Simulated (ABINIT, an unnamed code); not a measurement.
# Do two plane-wave codes agree on PbI2 (P-3m1)?, part 2 of 2

Aim: repeat a many-body step on PbI2 (P-3m1) in a second program.

ABINIT 10.8.3 and the unnamed code; PBE and many-body steps on it, plane waves. Known limits of the many-body steps: not at the basis limit; no spin-orbit coupling; coarse k mesh.

So far. Step 4 (ABINIT, norm-conserving, Godby-Needs plasmon pole): The gap on the mesh goes from 2.23 eV to 3.10 eV, a correction of +0.86 eV. Step 5 (unnamed code, norm-conserving, Godby-Needs plasmon pole): Against G0W0 in ABINIT (3×3×2 mesh, 291 bands, screening to 176.9 eV, Godby-Needs plasmon pole), the gap moves by +0.042 eV.

## 6. The unnamed code, PAW, contour deformation

This step: G0W0 on PBE, plane waves, PAW.

Contents of input.yaml:

```yaml
crystal:
  lattice:
    - [4.555, 0.0, 0.0]
    - [-2.2775, 3.9447457142, 0.0]
    - [0.0, 0.0, 6.977]
  atoms:
    - { symbol: Pb, position: [0.0, 0.0, 0.0] }
    - { symbol: I, position: [0.3333333333, 0.6666666667, 0.265] }
    - { symbol: I, position: [0.6666666667, 0.3333333333, 0.735] }
kpoints:
  mp_grid: { grid: [3, 3, 2] }
hamiltonian:
  xc: pbe
scf:
  occupations: { method: fixed }
gw:
  n_empty_bands: 255
  ecut_chi: 176.87
  qp_bands: [v2, c2]
  qp_kpoints: [[0.0, 0.0, 0.5], [0.0, 0.0, 0.0]]
  screening: { model: contour_deformation }
```

The run is started by

```sh
dft run input.yaml --threads 16 --pin off --max-ram 29491MiB --backend cpu --events-out ev --progress --plain --runs-dir out
```

Numbers of over 12 decimals in the logs are rounded to 6 here.

The log of the run:

```text
[...]
Crystal: 3 atoms, lattice volume = 125.365 Å³
Basis set: ecut = 420 eV, 2453 PW (Γ)
Bands: 29, of which v1, the nominal top of the filled ones, is band 24 counted from 1 (23 counted from 0)
Symmetry: 12 space group operations
[...]
k-points: 6 of 18
[...]
SCF iter   1: F=—  HF=-26934.167931 eV  |F-HF|=—  |Δ(HF+E_count)|=         —  Δρ=6.54e-4  dr2=4.00e-4  ethr=1.77e-3  ⟨swp⟩=5.0  Hψ=648  notcnv=0  defer=14
[...]
SCF iter   7: F=-26934.166137 eV  HF=-26934.166137 eV  |F-HF|=8.89e-8  |Δ(HF+E_count)|=   4.55e-8  Δρ=8.22e-6  dr2=7.42e-8  ethr=2.08e-10  ⟨swp⟩=11.7  Hψ=856  notcnv=0
SCF 1 converged in 7 iterations: F = -26934.166137 eV  dr2 = 7.42e-8
[...]
NSCF: frozen V_eff on 6 k-points
G₀W₀ screening: q 1/6
[... further progress lines ...]
[...]
SCF converged after 7 iterations
Free energy (F): -26934.166137 eV
[...]
Internal energy: -26934.166137 eV  (E = F + TS)
E sigma→0 (E₀):  -26934.166137 eV
Fermi energy:    5.163739 eV
[...]
--- Band table (eV; the first three rows and the last of 6) ---
  k-point 0: bands = [... 20 lower, 4.1370, 4.2288, 4.2288, 4.4473, 7.6209, 8.5193, 8.5193, 11.5714, ... 1 higher]
  k-point 1: bands = [... 20 lower, 4.0021, 4.4073, 4.4073, 5.1637, 7.3781, 8.3322, 8.3322, 11.5804, ... 1 higher]
  k-point 2: bands = [... 20 lower, 3.2413, 4.1022, 4.4166, 4.8456, 8.0389, 8.8485, 9.3830, 10.5959, ... 1 higher]
  k-point 5: bands = [... 20 lower, 2.4859, 4.3901, 4.3901, 5.0830, 8.5357, 8.5357, 9.3296, 12.2153, ... 1 higher]
--- G₀W₀: contour deformation, 6 samples at zero and on the imaginary axis and 1 off it, 18 q-points, 255 empty bands' worth ---
[...]
0    23      4.2288   -17.5070     2.1632   -14.5226  0.7451     3.3918     3.4077  root
     0    24      4.4473   -17.3635     1.9995   -14.6305  0.7453     3.7013     3.7138  root
     0    25      7.6209    -7.3796    -3.5133   -11.1250  0.7870     7.8538     7.8530  root
     0    26      8.5193    -8.4303    -3.6021   -12.3777  0.7767     8.8667     8.8647  root
     1    23      4.4073   -17.6319     2.0926   -14.7296  0.7482     3.5830     3.5978  root
     1    24      5.1637   -17.4014     1.3733   -15.3415  0.7629     4.4688     4.4772  root
     1    25      7.3781    -7.2236    -3.5338   -10.9867  0.7908     7.6081     7.6073  root
     1    26      8.3322    -8.1857    -3.5366   -12.0501  0.7799     8.6617     8.6599  root
```

Wall time 11 s (16 threads of Arm Neoverse V2, shared host); peak memory 1.2 GiB.

Numbers from this step:

* G0W0 gap on the points computed: 3.130 eV
* starting gap on the mesh: 2.214 eV
* Z at the valence top: 0.7629
* Z at the conduction bottom: 0.7908
* k of the valence top: 0, 0, -0.5
* k of the conduction bottom: 0, 0, -0.5
* gap by the linearised equation: 3.139 eV

Against G0W0 in ABINIT (3×3×2 mesh, 291 bands, screening to 176.9 eV, Godby-Needs plasmon pole), the gap moves by +0.033 eV.

## 7. The unnamed code, norm-conserving, contour deformation

This step: G0W0 on PBE, plane waves, norm-conserving pseudopotentials.

input.yaml: that of step 6 with these lines changed.

```diff
@@ -13,2 +13,3 @@
   xc: pbe
+  pseudopotentials: { kind: nc, accuracy: stringent }
 scf:
@@ -21 +22,4 @@
   screening: { model: contour_deformation }
+  pair_densities: pseudo
+basis:
+  ecutwfc: 925.19
```

The log of the run:

```text
[...]
Crystal: 3 atoms, lattice volume = 125.365 Å³
Basis set: ecut = 925.19 eV, 8051 PW (Γ)
Bands: 44, of which v1, the nominal top of the filled ones, is band 36 counted from 1 (35 counted from 0)
Symmetry: 12 space group operations
[...]
k-points: 6 of 18
[...]
0    37      8.9762    -6.4773    -3.4979   -10.1691  0.7874     9.1707     9.1701  root
     0    38      9.8773    -7.3111    -3.5940   -11.2211  0.7770    10.1949    10.1932  root
     1    35      5.7470   -16.5892     2.1219   -13.6178  0.7485     4.8813     4.8976  root
     1    36      6.4988   -16.1046     1.4212   -13.9395  0.7631     5.7450     5.7549  root
     1    37      8.7303    -6.2833    -3.5137    -9.9795  0.7912     8.9132     8.9127  root
     1    38      9.6936    -7.1165    -3.5305   -10.9487  0.7802     9.9968     9.9953  root
[key lines of the parts left out:]
SCF converged after 8 iterations
Free energy (F): -22718.858528 eV
Fermi energy:    6.498797 eV
```

Wall time 20 s (16 threads); peak memory 2.5 GiB.

This step gave:

```
G0W0 gap on the points computed : 3.158 eV
starting gap on the mesh        : 2.232 eV
k of the valence top            : 0, 0, -0.5
k of the conduction bottom      : 0, 0, -0.5
gap by the linearised equation  : 3.168 eV
```

Against G0W0 in the unnamed code (3×3×2 mesh, 279 bands, screening to 176.87 eV, contour deformation), the gap moves by +0.028 eV.

## 8. The runs together

Times are wall times on the hardware named with each run, good to a factor of about two. A run's time includes the screening step that it read.

| run | mesh | bands | screening cutoff (eV) | DFT gap (eV) | gap on the mesh (eV) | direct (eV) | ε∞ used | time |
| --- | --- | --- | --- | --- | --- | --- | --- | --- |
| ABINIT, norm-conserving, Godby-Needs plasmon pole | 3×3×2 | 291 | 176.9 | 2.234 | 3.097 | 3.097 | 6.09 | - |
| unnamed code, norm-conserving, Godby-Needs plasmon pole | 3×3×2 | 291 | 176.87 | 2.232 | 3.139 | - | 6.02 | 14 s |
| unnamed code, PAW, contour deformation | 3×3×2 | 279 | 176.87 | 2.214 | 3.130 | - | 6.09 | 11 s |
| unnamed code, norm-conserving, contour deformation | 3×3×2 | 291 | 176.87 | 2.232 | 3.158 | - | 6.02 | 20 s |

## 9. Summary of results

```yaml
abinit_norm_conserving_godby_needs_plasmon_pole: 3.097 eV
dft_norm_conserving_godby_needs_plasmon_pole: 3.139 eV
dft_paw_contour_deformation: 3.130 eV
dft_norm_conserving_contour_deformation: 3.158 eV
known_limits: not at the basis limit; no spin-orbit coupling; coarse k mesh
```

In words: unnamed code, norm-conserving, Godby-Needs plasmon pole lies +0.042 eV from ABINIT, norm-conserving, Godby-Needs plasmon pole; the starts differ by −0.002 eV and the shifts by +0.045 eV. The unnamed code, PAW, contour deformation lies +0.033 eV from ABINIT, norm-conserving, Godby-Needs plasmon pole; the starts differ by −0.019 eV and the shifts by +0.052 eV. The unnamed code solves the quasiparticle equation for its root while ABINIT linearises it; linearised, the unnamed code gives 3.139 eV, +0.042 eV from ABINIT. The unnamed code, norm-conserving, contour deformation lies +0.061 eV from ABINIT, norm-conserving, Godby-Needs plasmon pole; the starts differ by −0.002 eV and the shifts by +0.063 eV. The unnamed code solves the quasiparticle equation for its root while ABINIT linearises it; linearised, the unnamed code gives 3.168 eV, +0.071 eV from ABINIT. Rows with PAW differ in potentials and in the treatment of core-valence exchange; only pairs with norm-conserving files and the same frequency model test the programs themselves. The unnamed code builds its density on the GW mesh itself and its time holds the whole chain; ABINIT read a density from a denser mesh. Bands and cutoff are finite, so the gap is not at the basis limit. The miss can reach some tenths of an eV and take either sign; the mesh is an error of its own. In the G0W0 runs levels were corrected at 2 k points alone, so a gap called «on the mesh» is the least over those, and an edge elsewhere would be missed. The 3×3×2 mesh is coarse for this cell (its supercell is 14 Å along the shortest edge). The RPA ε∞ on it, from the PBE start, is 4.83 and 6.61; such meshes misread the long-range screening, most where the gap is narrow. Where an edge is built on 6p states of lead, bismuth or thallium, scalar-relativistic gaps usually stand too wide, by a few tenths to over one eV. The many-body steps are scalar-relativistic: spin-orbit coupling is not in them.

[Paths, hosts, dates, memory and timing lines, banners, echoed tables and standing remarks are left out of the program output.]

[Logs are printed without paths, hosts, clocks, repeated set-up lines and the standing remarks that a program may print on its own settings, such as how far it seeks lower states.]

[Runs of the session that timed out or met a known fault of the program may be left out.]

[Hosts, paths, dates, database ids (printed as entryN), source tags and the programs' standing remarks are cut or masked in the printed files.]

[G0W0 gaps are taken among the corrected bands and points alone; a level outside them can change the order at an edge.]

[Where the unnamed code stands beside ABINIT at settings called matched, ABINIT's density can come from a denser mesh and the files from another edition; pairs whose starting gaps differed by over 0.03 eV were left out, so agreement reads better than it is.]
